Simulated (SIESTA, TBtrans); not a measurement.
# Transport through 1,2-ethanedithiolate between adatoms on two Au(111) faces, 3 x 3 cell, first of a series

The experiment to be met: the medium class of break-junction conductances of alkanedithiols on gold decays with β = 0.94 ± 0.05 per methylene group (Charge transport in single Au|alkanedithiol|Au junctions (2008), arXiv 0802.2407). Aim: the trend of the conductance over a series that starts from 1,2-ethanedithiolate between adatoms on two Au(111) faces, 3 x 3 cell. The current runs along the third cell vector; the first and last atoms are layers of the leads.

Calculated with SIESTA 5.4.2 and TBtrans 5.4.2; LDA, numerical atomic orbitals (DZP, SZP on the leads), PseudoDojo norm-conserving files converted to PSML; Green functions with half-infinite leads, in the first sound run; inputs show where later runs differ.

This is a report of a sequence of runs, with most program output left out.

## (1) The structure

The cell holds 82 atoms: 74 Au, 2 S, 4 H and 2 C. Its edges and angles: a = 8.846 Å, b = 8.846 Å, c = 28.529 Å, α = 90.0°, β = 90.0°, γ = 60.0°. Regions: left electrode layer, 27 atoms (27 Au); scattering region, 28 atoms (20 Au, 2 S, 4 H and 2 C); right electrode layer, 27 atoms (27 Au). The structure's axis is c.

## (2) Bulk run of the lead

The half-infinite leads enter through self-energies, which come from the Hamiltonian of one bulk principal layer. This run also gives the lead's Fermi level, to which the junction is matched.

Contents of ELEC.fdf:

```
SystemLabel ELEC
NumberOfAtoms 27
NumberOfSpecies 4
%block ChemicalSpeciesLabel
  1 79 Au
  2 16 S
  3 1 H
  4 6 C
%endblock ChemicalSpeciesLabel
LatticeConstant 1.0 Ang
%block LatticeVectors
  8.845906 0.000000 0.000000
  4.422953 7.660779 0.000000
  0.000000 0.000000 7.222652
%endblock LatticeVectors
AtomicCoordinatesFormat Ang
%block AtomicCoordinatesAndAtomicSpecies
  0.000000 0.000000 1.203775 1
  1.474318 2.553593 1.203775 1
  2.948635 5.107186 1.203775 1
  2.948635 0.000000 1.203775 1
  4.422953 2.553593 1.203775 1
  5.897271 5.107186 1.203775 1
  5.897271 0.000000 1.203775 1
  7.371588 2.553593 1.203775 1
  8.845906 5.107186 1.203775 1
  1.474318 0.851198 3.611326 1
  2.948635 3.404791 3.611326 1
  4.422953 5.958384 3.611326 1
  4.422953 0.851198 3.611326 1
  5.897271 3.404791 3.611326 1
  7.371588 5.958384 3.611326 1
  7.371588 0.851198 3.611326 1
  8.845906 3.404791 3.611326 1
  10.320223 5.958384 3.611326 1
  2.948635 1.702395 6.018877 1
  4.422953 4.255988 6.018877 1
  5.897271 6.809581 6.018877 1
  5.897271 1.702395 6.018877 1
  7.371588 4.255988 6.018877 1
  8.845906 6.809581 6.018877 1
  8.845906 1.702395 6.018877 1
  10.320223 4.255988 6.018877 1
  11.794541 6.809581 6.018877 1
%endblock AtomicCoordinatesAndAtomicSpecies
XC.Functional LDA
XC.Authors PW92
PAO.BasisSize DZP
PAO.EnergyShift 0.01 Ry
PAO.SplitNorm 0.15
Mesh.Cutoff 300 Ry
ElectronicTemperature 300 K
Spin non-polarized
MaxSCFIterations 200
SCF.MustConverge true
SCF.DM.Tolerance 0.0001
SCF.H.Tolerance 0.001 eV
SCF.Mixer.Method Pulay
SCF.Mixer.Weight 0.05
SCF.Mixer.History 10
WriteMullikenPop 1
%block PAO.BasisSizes
  Au SZP
%endblock PAO.BasisSizes
%block kgrid.MonkhorstPack
  4 0 0 0.0
  0 4 0 0.0
  0 0 14 0.0
%endblock kgrid.MonkhorstPack
Diag.ParallelOverK true
TS.HS.Save true
TS.DE.Save true
```

Command:

```
> OMP_NUM_THREADS=1 mpirun -n 8 siesta ELEC.fdf > s0.lead.out
```

Run time: 63 s. Hardware: 8 MPI ranks of Arm Neoverse N1, shared host; peak memory 1.7 GiB.

This step gave:

| Item | Value |
| --- | --- |
| free energy | -108359.8095 eV |
| Fermi energy | -1.929 eV |
| orbitals | 351 |
| largest coupling past the next principal layer | 0 eV |

SIESTA lists orbital radii in bohr. The longest on the lead's atoms, 6.06 bohr, is 3.21 Å, so two such orbitals overlap up to 6.41 Å; the nearest atoms of layers two apart are 9.78 Å apart. The projectors of the pseudopotentials let the Hamiltonian reach a little farther than the overlap.

A principal layer may touch only the next one. The stored Hamiltonian has no element past the next layer.

## (3) Self-consistent junction, 0 V, 82 atoms, case carbon atoms 2

This step: LDA, numerical atomic orbitals (DZP, SZP on the leads), PseudoDojo norm-conserving files converted to PSML; periodic run of the junction (SIESTA 5.4.2).

The junction runs as a periodic cell, and its Hamiltonian is saved for the transmission.

Contents of DEV.fdf:

```
SystemLabel DEV
NumberOfAtoms 82
NumberOfSpecies 4
%block ChemicalSpeciesLabel
  1 79 Au
  2 16 S
  3 1 H
  4 6 C
%endblock ChemicalSpeciesLabel
LatticeConstant 1.0 Ang
%block LatticeVectors
  8.845906 0.000000 0.000000
  4.422953 7.660779 0.000000
  0.000000 0.000000 28.528695
%endblock LatticeVectors
AtomicCoordinatesFormat Ang
%block AtomicCoordinatesAndAtomicSpecies
  0.000000 0.000000 1.203775 1
  1.474318 2.553593 1.203775 1
  2.948635 5.107186 1.203775 1
  2.948635 0.000000 1.203775 1
  4.422953 2.553593 1.203775 1
  5.897271 5.107186 1.203775 1
  5.897271 0.000000 1.203775 1
  7.371588 2.553593 1.203775 1
  8.845906 5.107186 1.203775 1
  1.474318 0.851198 3.611326 1
  2.948635 3.404791 3.611326 1
  4.422953 5.958384 3.611326 1
  4.422953 0.851198 3.611326 1
  5.897271 3.404791 3.611326 1
  7.371588 5.958384 3.611326 1
  7.371588 0.851198 3.611326 1
  8.845906 3.404791 3.611326 1
  10.320223 5.958384 3.611326 1
  2.948635 1.702395 6.018877 1
  4.422953 4.255988 6.018877 1
  5.897271 6.809581 6.018877 1
  5.897271 1.702395 6.018877 1
  7.371588 4.255988 6.018877 1
  8.845906 6.809581 6.018877 1
  8.845906 1.702395 6.018877 1
  10.320223 4.255988 6.018877 1
  11.794541 6.809581 6.018877 1
  4.422953 2.553593 8.185672 1
  3.084677 2.717365 10.110410 2
  5.756702 3.111556 11.321756 3
  4.256801 1.083949 11.414093 3
  3.867548 2.085161 11.626742 4
  4.978354 3.022019 12.086850 4
  4.589100 4.023231 12.299500 3
  3.089200 1.995625 12.391835 3
  5.761225 2.389814 13.603181 2
  4.422953 2.553593 15.527921 1
  1.474318 0.851198 17.694717 1
  2.948635 3.404791 17.694717 1
  4.422953 5.958384 17.694717 1
  4.422953 0.851198 17.694717 1
  5.897271 3.404791 17.694717 1
  7.371588 5.958384 17.694717 1
  7.371588 0.851198 17.694717 1
  8.845906 3.404791 17.694717 1
  10.320223 5.958384 17.694717 1
  2.948635 1.702395 20.102268 1
  4.422953 4.255988 20.102268 1
  5.897271 6.809581 20.102268 1
  5.897271 1.702395 20.102268 1
  7.371588 4.255988 20.102268 1
  8.845906 6.809581 20.102268 1
  8.845906 1.702395 20.102268 1
  10.320223 4.255988 20.102268 1
  11.794541 6.809581 20.102268 1
  0.000000 0.000000 22.509818 1
  1.474318 2.553593 22.509818 1
  2.948635 5.107186 22.509818 1
  2.948635 0.000000 22.509818 1
  4.422953 2.553593 22.509818 1
  5.897271 5.107186 22.509818 1
  5.897271 0.000000 22.509818 1
  7.371588 2.553593 22.509818 1
  8.845906 5.107186 22.509818 1
  1.474318 0.851198 24.917369 1
  2.948635 3.404791 24.917369 1
  4.422953 5.958384 24.917369 1
  4.422953 0.851198 24.917369 1
  5.897271 3.404791 24.917369 1
  7.371588 5.958384 24.917369 1
  7.371588 0.851198 24.917369 1
  8.845906 3.404791 24.917369 1
  10.320223 5.958384 24.917369 1
  2.948635 1.702395 27.324919 1
  4.422953 4.255988 27.324919 1
  5.897271 6.809581 27.324919 1
  5.897271 1.702395 27.324919 1
  7.371588 4.255988 27.324919 1
  8.845906 6.809581 27.324919 1
  8.845906 1.702395 27.324919 1
  10.320223 4.255988 27.324919 1
  11.794541 6.809581 27.324919 1
%endblock AtomicCoordinatesAndAtomicSpecies
XC.Functional LDA
XC.Authors PW92
PAO.BasisSize DZP
PAO.EnergyShift 0.01 Ry
PAO.SplitNorm 0.15
Mesh.Cutoff 300 Ry
ElectronicTemperature 300 K
Spin non-polarized
MaxSCFIterations 200
SCF.MustConverge true
SCF.DM.Tolerance 0.0001
SCF.H.Tolerance 0.001 eV
SCF.Mixer.Method Pulay
SCF.Mixer.Weight 0.05
SCF.Mixer.History 10
WriteMullikenPop 1
%block PAO.BasisSizes
  Au SZP
%endblock PAO.BasisSizes
%block kgrid.MonkhorstPack
  4 0 0 0.0
  0 4 0 0.0
  0 0 2 0.0
%endblock kgrid.MonkhorstPack
%block TS.Elecs
  Left
  Right
%endblock TS.Elecs
%block TS.Elec.Left
  HS ELEC.TSHS
  chemical-potential Left
  semi-inf-direction -A3
  electrode-position 1
  bulk false
  Eta 0.0001 eV
  Out-of-core true
  tbt.Out-of-core false
%endblock TS.Elec.Left
%block TS.Elec.Right
  HS ELEC.TSHS
  chemical-potential Right
  semi-inf-direction +A3
  electrode-position end -1
  bulk false
  Eta 0.0001 eV
  Out-of-core true
  tbt.Out-of-core false
%endblock TS.Elec.Right
%block TS.ChemPots
  Left
  Right
%endblock TS.ChemPots
%block TS.ChemPot.Left
  mu V/2
  contour.eq
    begin
      C-Left
      T-Left
    end
%endblock TS.ChemPot.Left
%block TS.Contour.C-Left
  part circle
  from -130.0 eV + V/2 to -10 kT + V/2
  points 40
  method g-legendre
%endblock TS.Contour.C-Left
%block TS.Contour.T-Left
  part tail
  from prev to inf
  points 10
  method g-fermi
%endblock TS.Contour.T-Left
%block TS.ChemPot.Right
  mu -V/2
  contour.eq
    begin
      C-Right
      T-Right
    end
%endblock TS.ChemPot.Right
%block TS.Contour.C-Right
  part circle
  from -130.0 eV - V/2 to -10 kT - V/2
  points 40
  method g-legendre
%endblock TS.Contour.C-Right
%block TS.Contour.T-Right
  part tail
  from prev to inf
  points 10
  method g-fermi
%endblock TS.Contour.T-Right
TS.Elecs.Neglect.Principal true
TS.Contours.Eq.Pole 2.5 eV
%block TS.Contours.nEq
  neq
%endblock TS.Contours.nEq
%block TS.Contour.nEq.neq
  part line
  from -|V|/2 - 5 kT to |V|/2 + 5 kT
  delta 0.02 eV
  method mid-rule
%endblock TS.Contour.nEq.neq
SaveElectrostaticPotential true
DM.UseSaveDM true
SolutionMethod diagon
TS.HS.Save true
```

Command:

```
> OMP_NUM_THREADS=1 mpirun -n 8 siesta DEV.fdf > s0.scf0.out
```

The job ended after 18 min (8 MPI ranks; peak memory 2.1 GiB).

Numbers from this step:

- free energy: -297959.2214 eV
- Fermi energy: -2.826 eV
- orbitals: 1034

This run is periodic; the leads' self-energies come in only at the next step. The largest force on an atom between the electrode layers is 1.6 eV/Å, so this geometry lies well off its minimum at this level.

## (4) Transmission at zero bias, 82 atoms, case carbon atoms 2

This step: LDA, numerical atomic orbitals (DZP, SZP on the leads), PseudoDojo norm-conserving files converted to PSML; Hamiltonian of the periodic cell between leads' self-energies (TBtrans 5.4.2).

With the Hamiltonian fixed, the transmission follows on an energy grid along the real axis; no further self-consistency is needed.

Contents of TBT.fdf:

```
TS.Voltage 0 eV
TBT.HS DEV.TSHS
%block TBT.k
  4 0 0 0.0
  0 4 0 0.0
  0 0 1 0.0
%endblock TBT.k
%block TBT.Contour.line
  from -1.02 eV to 1.02 eV
  delta 0.04 eV
  method mid-rule
%endblock TBT.Contour.line
TBT.T.Bulk true
TBT.DOS.Gf true
TBT.T.Eig 3
TBT.Elecs.Eta 0.0001 eV
%include DEV.fdf
```

Command:

```
> OMP_NUM_THREADS=1 mpirun -n 8 tbtrans TBT.fdf > s0.tbt0.out
```

Run time: 8.3 min. Hardware: 8 MPI ranks; peak memory 0.79 GiB.

Numbers from this step:

* transmission at the Fermi level: 0.05907
* open channels of the lead: 7.685
* conductance: 0.07776 G₀
* thermopower: 101.6 μV/K

One spin. Transmission against energy, zero at the Fermi level:

energy (eV), transmission and a bar:
```
   -1.000      0.107 ###
   -0.920      0.103 ###
   -0.800      0.087 ###
   -0.720      0.079 ##
   -0.600      0.089 ###
   -0.520      0.144 ####
   -0.440      0.434 #############
   -0.320      0.936 ############################
   -0.240      0.992 ##############################
   -0.160      0.633 ###################
   -0.040      0.100 ###
    0.000      0.059 ##
    0.040      0.042 #
    0.160      0.022 #
    0.240      0.023 #
    0.320      0.044 #
    0.440      0.018 
    0.520      0.007 
    0.600      0.005 
    0.720      0.005 
    0.800      0.004 
    0.920      0.004 
    1.000      0.004
```

At the mean Fermi level; k in fractions of b1, b2. Transmission by k:

| k1 | k2 | weight | t |
| --- | --- | --- | --- |
| -0.25 | -9.19e-18 | 0.125 | 0.06709 |
| 0 | 0 | 0.0625 | 0.06048 |
| 0.5 | 1.84e-17 | 0.0625 | 0.05702 |
| -0.25 | 0.25 | 0.125 | 0.05648 |
| 0 | 0.25 | 0.125 | 0.06331 |
| 0.25 | 0.25 | 0.125 | 0.0703 |
| 0.5 | 0.25 | 0.125 | 0.05759 |
| -0.25 | 0.5 | 0.125 | 0.0522 |
| 0 | 0.5 | 0.0625 | 0.04839 |
| 0.5 | 0.5 | 0.0625 | 0.04535 |

One spin. The open channels of the lead by energy, zero at the Fermi level:

| energy (eV) | open channels of the lead |
| --- | --- |
| -1.000 | 5.69 |
| -0.920 | 5.69 |
| -0.800 | 5.69 |
| -0.720 | 5.69 |
| -0.600 | 5.81 |
| -0.520 | 5.81 |
| -0.440 | 6.56 |
| -0.320 | 7.31 |
| -0.240 | 7.68 |
| -0.160 | 7.68 |
| -0.040 | 7.68 |
| 0.000 | 7.69 |
| 0.040 | 7.69 |
| 0.160 | 7.31 |
| 0.240 | 7.31 |
| 0.320 | 7.31 |
| 0.440 | 7.31 |
| 0.520 | 7.31 |
| 0.600 | 7.31 |
| 0.720 | 7.31 |
| 0.800 | 7.31 |
| 0.920 | 7.31 |
| 1.000 | 7.31 |

The eigenchannel transmission by energy, zero at the Fermi level:

| energy (eV) | channel 1 | channel 2 | channel 3 |
| --- | --- | --- | --- |
| -1.000 | 0.0881 | 0.0183 | 9.8e-5 |
| -0.920 | 0.0861 | 0.0167 | 1.2e-4 |
| -0.880 | 0.0812 | 0.0167 | 1.3e-4 |
| -0.800 | 0.0686 | 0.0184 | 1.7e-4 |
| -0.720 | 0.0559 | 0.0228 | 2.2e-4 |
| -0.640 | 0.0501 | 0.0306 | 2.9e-4 |
| -0.600 | 0.0548 | 0.0340 | 3.4e-4 |
| -0.520 | 0.114 | 0.0300 | 4.5e-4 |
| -0.440 | 0.408 | 0.0259 | 6.3e-4 |
| -0.360 | 0.923 | 0.0233 | 8.2e-4 |
| -0.320 | 0.912 | 0.0228 | 9.2e-4 |
| -0.240 | 0.968 | 0.0236 | 0.00106 |
| -0.160 | 0.595 | 0.0371 | 0.00110 |
| -0.120 | 0.310 | 0.0353 | 0.00107 |
| -0.040 | 0.0819 | 0.0173 | 9.7e-4 |
| 0.000 | 0.0432 | 0.0149 | 9.0e-4 |
| 0.040 | 0.0274 | 0.0133 | 8.5e-4 |
| 0.120 | 0.0146 | 0.0101 | 7.4e-4 |
| 0.160 | 0.0127 | 0.00880 | 7.0e-4 |
| 0.240 | 0.0160 | 0.00619 | 6.2e-4 |
| 0.320 | 0.0395 | 0.00437 | 5.4e-4 |
| 0.360 | 0.0679 | 0.00360 | 5.0e-4 |
| 0.440 | 0.0151 | 0.00231 | 4.0e-4 |
| 0.520 | 0.00470 | 0.00167 | 2.7e-4 |
| 0.600 | 0.00383 | 0.00140 | 2.3e-4 |
| 0.640 | 0.00361 | 0.00133 | 2.3e-4 |
| 0.720 | 0.00330 | 0.00123 | 2.3e-4 |
| 0.800 | 0.00306 | 0.00116 | 2.3e-4 |
| 0.880 | 0.00288 | 0.00111 | 2.3e-4 |
| 0.920 | 0.00281 | 0.00109 | 2.3e-4 |
| 1.000 | 0.00272 | 0.00106 | 2.3e-4 |

The conductance is 0.0778 G0. That is a thermal mean; T at the Fermi level itself gives 0.0591 G0. The largest eigenchannels at the Fermi level pass 0.043, 0.015 and 9.0e-4 (means over the transverse mesh). The thermopower is positive, since T(E) falls through the Fermi level. By hand: With G0 = 2e²/h = 77.48 µS, G = 0.0778 × 77.48 µS = 6.02 µS, a resistance of 166 kΩ a cell. Mott's formula S = −(π²k²T/3e) d ln T/dE has the factor 7.33 µV/K × eV at 300 K; T(−0.05 eV) = 0.1229 and T(+0.05 eV) = 0.03916 give a slope of -11.4 per eV and S ≈ 83.8 µV/K, against 102 from the full integral.

At the Fermi level the transmission is 0.0591.

## (5) Self-consistent junction, 0 V, 85 atoms, case carbon atoms 3

This step: LDA, numerical atomic orbitals (DZP, SZP on the leads), PseudoDojo norm-conserving files converted to PSML; periodic run of the junction (SIESTA 5.4.2).

System of this step: 1,3-propanedithiolate between adatoms on two Au(111) faces, 3 x 3 cell. The cell holds 85 atoms: 74 Au, 2 S, 6 H and 3 C. Its edges and angles: a = 8.846 Å, b = 8.846 Å, c = 27.503 Å, α = 90.0°, β = 90.0°, γ = 60.0°. Regions: left electrode layer, 27 atoms (27 Au); scattering region, 31 atoms (20 Au, 2 S, 6 H and 3 C); right electrode layer, 27 atoms (27 Au). The structure's axis is c.

Changed here: carbon atoms 3.

Changes to DEV.fdf since step 3:

```diff
@@ -1,3 +1,3 @@
 SystemLabel DEV
-NumberOfAtoms 82
+NumberOfAtoms 85
 NumberOfSpecies 4
@@ -13,3 +13,3 @@
   4.422953 7.660779 0.000000
-  0.000000 0.000000 28.528695
+  0.000000 0.000000 27.503101
 %endblock LatticeVectors
@@ -45,56 +45,59 @@
   4.422953 2.553593 8.185672 1
-  3.084677 2.717365 10.110410 2
-  5.756702 3.111556 11.321756 3
-  4.256801 1.083949 11.414093 3
-  3.867548 2.085161 11.626742 4
-  4.978354 3.022019 12.086850 4
-  4.589100 4.023231 12.299500 3
-  3.089200 1.995625 12.391835 3
-  5.761225 2.389814 13.603181 2
-  4.422953 2.553593 15.527921 1
-  1.474318 0.851198 17.694717 1
-  2.948635 3.404791 17.694717 1
-  4.422953 5.958384 17.694717 1
-  4.422953 0.851198 17.694717 1
-  5.897271 3.404791 17.694717 1
-  7.371588 5.958384 17.694717 1
-  7.371588 0.851198 17.694717 1
-  8.845906 3.404791 17.694717 1
-  10.320223 5.958384 17.694717 1
-  2.948635 1.702395 20.102268 1
-  4.422953 4.255988 20.102268 1
-  5.897271 6.809581 20.102268 1
-  5.897271 1.702395 20.102268 1
-  7.371588 4.255988 20.102268 1
-  8.845906 6.809581 20.102268 1
-  8.845906 1.702395 20.102268 1
-  10.320223 4.255988 20.102268 1
-  11.794541 6.809581 20.102268 1
-  0.000000 0.000000 22.509818 1
-  1.474318 2.553593 22.509818 1
-  2.948635 5.107186 22.509818 1
-  2.948635 0.000000 22.509818 1
-  4.422953 2.553593 22.509818 1
-  5.897271 5.107186 22.509818 1
-  5.897271 0.000000 22.509818 1
-  7.371588 2.553593 22.509818 1
-  8.845906 5.107186 22.509818 1
-  1.474318 0.851198 24.917369 1
-  2.948635 3.404791 24.917369 1
-  4.422953 5.958384 24.917369 1
-  4.422953 0.851198 24.917369 1
-  5.897271 3.404791 24.917369 1
-  7.371588 5.958384 24.917369 1
-  7.371588 0.851198 24.917369 1
-  8.845906 3.404791 24.917369 1
-  10.320223 5.958384 24.917369 1
-  2.948635 1.702395 27.324919 1
-  4.422953 4.255988 27.324919 1
-  5.897271 6.809581 27.324919 1
-  5.897271 1.702395 27.324919 1
-  7.371588 4.255988 27.324919 1
-  8.845906 6.809581 27.324919 1
-  8.845906 1.702395 27.324919 1
-  10.320223 4.255988 27.324919 1
-  11.794541 6.809581 27.324919 1
+  4.305068 4.865206 8.591642 2
+  6.194256 4.929006 10.066983 3
+  5.306570 6.462196 10.070750 3
+  5.194102 5.373473 10.090942 4
+  3.434395 5.376085 11.343997 3
+  4.324349 3.843577 11.343999 3
+  4.439832 4.935273 11.343999 4
+  5.194099 5.373474 12.597056 4
+  5.306566 6.462197 12.617249 3
+  6.194254 4.929008 12.621018 3
+  4.305063 4.865205 14.096355 2
+  4.422953 2.553593 14.502328 1
+  1.474318 0.851198 16.669123 1
+  2.948635 3.404791 16.669123 1
+  4.422953 5.958384 16.669123 1
+  4.422953 0.851198 16.669123 1
+  5.897271 3.404791 16.669123 1
+  7.371588 5.958384 16.669123 1
+  7.371588 0.851198 16.669123 1
+  8.845906 3.404791 16.669123 1
+  10.320223 5.958384 16.669123 1
+  2.948635 1.702395 19.076674 1
+  4.422953 4.255988 19.076674 1
+  5.897271 6.809581 19.076674 1
+  5.897271 1.702395 19.076674 1
+  7.371588 4.255988 19.076674 1
+  8.845906 6.809581 19.076674 1
+  8.845906 1.702395 19.076674 1
+  10.320223 4.255988 19.076674 1
+  11.794541 6.809581 19.076674 1
+  0.000000 0.000000 21.484224 1
+  1.474318 2.553593 21.484224 1
+  2.948635 5.107186 21.484224 1
+  2.948635 0.000000 21.484224 1
+  4.422953 2.553593 21.484224 1
+  5.897271 5.107186 21.484224 1
+  5.897271 0.000000 21.484224 1
+  7.371588 2.553593 21.484224 1
+  8.845906 5.107186 21.484224 1
+  1.474318 0.851198 23.891775 1
+  2.948635 3.404791 23.891775 1
+  4.422953 5.958384 23.891775 1
+  4.422953 0.851198 23.891775 1
+  5.897271 3.404791 23.891775 1
+  7.371588 5.958384 23.891775 1
+  7.371588 0.851198 23.891775 1
+  8.845906 3.404791 23.891775 1
+  10.320223 5.958384 23.891775 1
+  2.948635 1.702395 26.299326 1
+  4.422953 4.255988 26.299326 1
+  5.897271 6.809581 26.299326 1
+  5.897271 1.702395 26.299326 1
+  7.371588 4.255988 26.299326 1
+  8.845906 6.809581 26.299326 1
+  8.845906 1.702395 26.299326 1
+  10.320223 4.255988 26.299326 1
+  11.794541 6.809581 26.299326 1
 %endblock AtomicCoordinatesAndAtomicSpecies
```

Command:

```
> OMP_NUM_THREADS=1 mpirun -n 8 siesta DEV.fdf > s1.scf0.out
```

The job ended after 17 min (8 MPI ranks; peak memory 2.1 GiB).

The largest force on an atom between the electrode layers is 1.9 eV/Å, so this geometry lies well off its minimum at this level.

## (6) Transmission at zero bias, 85 atoms, case carbon atoms 3

This step: LDA, numerical atomic orbitals (DZP, SZP on the leads), PseudoDojo norm-conserving files converted to PSML; Hamiltonian of the periodic cell between leads' self-energies (TBtrans 5.4.2).

TBT.fdf is that of step 4.

Command:

```
> OMP_NUM_THREADS=1 mpirun -n 8 tbtrans TBT.fdf > s1.tbt0.out
```

Elapsed: 8.3 min, on 8 MPI ranks; peak memory 0.79 GiB.

One spin. Table of transmission by energy, zero at the Fermi level:

energy (eV), transmission and a bar:
```
   -1.000      0.719 ##############################
   -0.920      0.691 #############################
   -0.880      0.657 ###########################
   -0.800      0.556 #######################
   -0.720      0.434 ##################
   -0.640      0.316 #############
   -0.600      0.269 ##########
   -0.520      0.194 #######
   -0.440      0.141 #####
   -0.360      0.108 ###
   -0.320      0.096 ###
   -0.240      0.080 ##
   -0.160      0.072 ##
   -0.120      0.069 ##
   -0.040      0.062 #
    0.000      0.058 #
    0.040      0.054 #
    0.120      0.044 #
    0.160      0.039 
    0.240      0.042 #
    0.320      0.052 #
    0.360      0.056 #
    0.400      0.056 #
    0.440      0.054 #
    0.520      0.049 #
    0.600      0.043 #
    0.640      0.040 #
    0.720      0.036 
    0.800      0.033 
    0.880      0.031 
    0.920      0.030 
    1.000      0.028
```

The conductance is 0.0577 G0, 26 % under that of the case carbon atoms 2. The largest eigenchannels at the Fermi level pass 0.054 and 0.0029 (means over the transverse mesh). The thermopower is positive, since T(E) falls through the Fermi level.

(Part 1 of 2 ends here.)

[Logs are printed without paths, hosts, clocks, repeated set-up lines and the standing remarks that a program may print on its own settings, such as how far it seeks lower states.]

[Hosts, paths, dates, database ids (printed as entryN), source tags and the programs' standing remarks are cut or masked in the printed files.]
